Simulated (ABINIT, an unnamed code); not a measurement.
# GaP (F-43m): elastic constants by linear response, part 3 of 4

Wanted: the second derivatives of the energy of GaP (F-43m) by strain, field and displacement.

ABINIT 10.8.3; DFT LDA, scalar-relativistic, plane waves, PseudoDojo norm-conserving pseudopotentials.

So far, gap on the k-mesh (eV): step 2 (a probe with smearing) 1.50; step 5 (empty bands) 1.39. The relaxed cell has a = 5.388 Å (conventional setting).

### Step 8. Sum rules set otherwise (asr 0)

Without the rule the raw error of the acoustic modes shows.

Input file anaddb.abi:

```
ddb_filepath "gamma_DDB"
output_file "anaddb.abo"
outdata_prefix "anaddb"
asr 0
chneut 0
enunit 2
eivec 1
nph1l 1
qph1l 0.0 0.0 0.0 1.0
dieflag 3
nph2l 3
qph2l 
    1.0 0.0 0.0 0.0
    0.0 0.0 1.0 0.0
    1.0 1.0 1.0 0.0
elaflag 3
instrflag 1
piezoflag 3
```

Input file mrgddb.in:

```
gamma_DDB
merged
2
dfpt_gammao_DS2_DDB
gso_DDB
```

Launch:

```sh
mrgddb < mrgddb.in > mrgddb.log
OMP_NUM_THREADS=1 anaddb anaddb.abi > anaddb.log
```

anaddb.abo, the main output file:

```text
[banners, grids, parts of the stress and lines that vanish by symmetry left out]
-outvars_anaddb: echo values of input variables ----------------------

 Flags :
[...]
Dielectric Tensor and Effective Charges
[...]
Effective charge tensors after
[...]
Phonon wavevector (reduced coordinates) :  0.00000  0.00000  0.00000
 Phonon energies in Hartree :
[...]
Phonon energies in meV     :
-  1.110861E-01  1.110861E-01  1.110861E-01  4.526814E+01  4.526814E+01
-  4.526814E+01
 Phonon frequencies in cm-1    :
-  8.959698E-01  8.959699E-01  8.959700E-01  3.651122E+02  3.651122E+02
-  3.651122E+02
 Phonon frequencies in Thz     :
-  2.686050E-02  2.686050E-02  2.686051E-02  1.094579E+01  1.094579E+01
-  1.094579E+01
 Phonon energies in Kelvin  :
-  1.289101E+00  1.289101E+00  1.289101E+00  5.253150E+02  5.253150E+02
-  5.253150E+02
[...]
-  1  0.00000000E+00  2.45927043E-07 -2.33405510E-03
-     0.00000000E+00  0.00000000E+00  0.00000000E+00
-  2  0.00000000E+00  2.45929047E-07 -2.33407413E-03
-     0.00000000E+00  0.00000000E+00  0.00000000E+00
[...]
-  1  0.00000000E+00  2.33405510E-03  2.45928088E-07
-     0.00000000E+00  0.00000000E+00  0.00000000E+00
-  2  0.00000000E+00  2.33407413E-03  2.45930092E-07
-     0.00000000E+00  0.00000000E+00  0.00000000E+00
[...]
-  1  2.33405512E-03  0.00000000E+00  0.00000000E+00
-     0.00000000E+00  0.00000000E+00  0.00000000E+00
-  2  2.33407414E-03  0.00000000E+00  0.00000000E+00
-     0.00000000E+00  0.00000000E+00  0.00000000E+00
[...]
-  1  0.00000000E+00 -1.75394084E-07 -1.55569190E-03
-     0.00000000E+00  0.00000000E+00  0.00000000E+00
-  2 -1.46627989E-07  3.94814877E-07  3.50188725E-03
-     0.00000000E+00  0.00000000E+00  0.00000000E+00
[...]
-  1  0.00000000E+00 -1.55569190E-03  1.75397012E-07
-     0.00000000E+00  0.00000000E+00  0.00000000E+00
-  2 -1.57418561E-07  3.50188725E-03 -3.94821468E-07
-     0.00000000E+00  0.00000000E+00  0.00000000E+00
[...]
-  1  1.55569191E-03  0.00000000E+00  0.00000000E+00
-     0.00000000E+00  0.00000000E+00  0.00000000E+00
-  2 -3.50188726E-03 -1.57435092E-07 -1.46610240E-07
-     0.00000000E+00  0.00000000E+00  0.00000000E+00
[...]
-     1         -0.000000    -0.000001     0.006111     0.006111
-     2         -0.000000    -0.006111    -0.000001     0.006111
-     3         -0.006111     0.000000    -0.000000     0.006111
-     4          0.000113    -0.000305    -2.708844     2.708844
-     5          0.000122    -2.708844     0.000305     2.708844
-     6          2.708844     0.000122     0.000113     2.708844
[...]
-   1     Real    0.0000E+00  0.0000E+00  4.0689E-10  0.0000E+00 -1.6175E-14 -4.2872E-14  4.0689E-10
[...]
-   2     Real    0.0000E+00  4.0689E-10  0.0000E+00  0.0000E+00  0.0000E+00  4.2872E-14  4.0689E-10
[...]
-   3     Real    4.0689E-10  0.0000E+00  0.0000E+00  0.0000E+00  1.6174E-14  0.0000E+00  4.0689E-10
[...]
-   4     Real    1.8890E-13  1.3695E-12  1.0774E-04 -5.0863E-13 -4.5114E-09  1.2147E-08  1.0774E-04
[...]
-   5     Real    2.1772E-13  1.0774E-04  1.3696E-12 -4.8434E-09  5.4607E-13 -1.2148E-08  1.0774E-04
[...]
-   6     Real    1.0774E-04  2.1777E-13  1.8885E-13  4.8439E-09  4.5108E-09  2.0279E-13  1.0774E-04
[...]
Phonon at Gamma, with non-analyticity in the
[...]
Phonon energies in Hartree :
[...]
Phonon energies in meV     :
-  1.110861E-01  1.110861E-01  1.160925E-01  4.526814E+01  4.526814E+01
-  4.901283E+01
 Phonon frequencies in cm-1    :
-  8.959698E-01  8.959699E-01  9.363492E-01  3.651122E+02  3.651122E+02
-  3.953151E+02
 Phonon frequencies in Thz     :
-  2.686050E-02  2.686050E-02  2.807104E-02  1.094579E+01  1.094579E+01
-  1.185125E+01
 Phonon energies in Kelvin  :
-  1.289101E+00  1.289101E+00  1.347198E+00  5.253150E+02  5.253150E+02
-  5.687703E+02
[...]
-  1  0.00000000E+00  2.46053487E-07 -2.33405510E-03
-     0.00000000E+00  0.00000000E+00  0.00000000E+00
-  2  0.00000000E+00  2.46055492E-07 -2.33407413E-03
-     0.00000000E+00  0.00000000E+00  0.00000000E+00
[...]
Phonon at Gamma, with non-analyticity in the
[...]
Phonon energies in Hartree :
[...]
Phonon energies in meV     :
-  1.110861E-01  1.110861E-01  1.160925E-01  4.526814E+01  4.526814E+01
-  4.901283E+01
 Phonon frequencies in cm-1    :
-  8.959699E-01  8.959700E-01  9.363491E-01  3.651122E+02  3.651122E+02
-  3.953151E+02
 Phonon frequencies in Thz     :
-  2.686050E-02  2.686051E-02  2.807104E-02  1.094579E+01  1.094579E+01
-  1.185125E+01
 Phonon energies in Kelvin  :
-  1.289101E+00  1.289101E+00  1.347197E+00  5.253150E+02  5.253150E+02
-  5.687703E+02
[...]
Phonon at Gamma, with non-analyticity in the
[...]
Phonon energies in Hartree :
[...]
Phonon energies in meV     :
-  1.110861E-01  1.110861E-01  1.160925E-01  4.526814E+01  4.526814E+01
-  4.901283E+01
 Phonon frequencies in cm-1    :
-  8.959699E-01  8.959700E-01  9.363491E-01  3.651122E+02  3.651122E+02
-  3.953151E+02
 Phonon frequencies in Thz     :
-  2.686050E-02  2.686050E-02  2.807104E-02  1.094579E+01  1.094579E+01
-  1.185125E+01
 Phonon energies in Kelvin  :
-  1.289101E+00  1.289101E+00  1.347197E+00  5.253150E+02  5.253150E+02
-  5.687703E+02
[...]
-  1  1.89173846E-03 -1.14560692E-03 -7.46139183E-04
-     0.00000000E+00  0.00000000E+00  0.00000000E+00
-  2  1.89175388E-03 -1.14561626E-03 -7.46145263E-04
-     0.00000000E+00  0.00000000E+00  0.00000000E+00
[...]
-  1  1.34782756E-03  1.34782275E-03  1.34782115E-03
-     0.00000000E+00  0.00000000E+00  0.00000000E+00
-  2  1.34700458E-03  1.34699977E-03  1.34699816E-03
-     0.00000000E+00  0.00000000E+00  0.00000000E+00
[...]
-  1  2.30210875E-04  9.66717502E-04 -1.19692838E-03
-     0.00000000E+00  0.00000000E+00  0.00000000E+00
-  2 -5.18208348E-04 -2.17609650E-03  2.69430485E-03
-     0.00000000E+00  0.00000000E+00  0.00000000E+00
[...]
-  1  1.24918153E-03 -8.23959231E-04 -4.25222299E-04
-     0.00000000E+00  0.00000000E+00  0.00000000E+00
-  2 -2.81192753E-03  1.85474536E-03  9.57182170E-04
-     0.00000000E+00  0.00000000E+00  0.00000000E+00
[...]
Direction                     Dielectric constant
[...]
Increase cutoff energy or k-points sampling.
[...]
increase cutoff energy or k-points sampling.
[...]
Elastic Tensor (clamped ion) (unit:10^2GP):
[...]
Elastic Tensor (relaxed ion) (unit:10^2GP):
[...]
Calculation of the tensor related to piezoelectric effetc
[...]
Proper piezoelectric constants (clamped ion) (unit:c/m^2)
[...]
Increase cutoff energy or k-points sampling.
[...]
Proper piezoelectric constants (relaxed ion) (unit:c/m^2)
[...]
0.00000000      0.12671960      0.00000000
     -0.00000000      0.00000000      0.12671967
-
```

Read from the output:

| Property | Result |
| --- | --- |
| mean static dielectric constant | 12.62 |

Zone-centre frequencies as printed; negative means imaginary. Modes:

```
mode  frequency (cm⁻¹)
   1               0.9
   2               0.9
   3               0.9
   4             365.1
   5             365.1
   6             365.1
```

(Part 3 of 4 ends here.)

[Host names and launcher messages were left out of these logs when they were recorded.]

[Logs are printed without paths, hosts, clocks, repeated set-up lines and the standing remarks that a program may print on its own settings, such as how far it seeks lower states.]

[Hosts, paths, dates, database ids (printed as entryN), source tags and the programs' standing remarks are cut or masked in the printed files.]
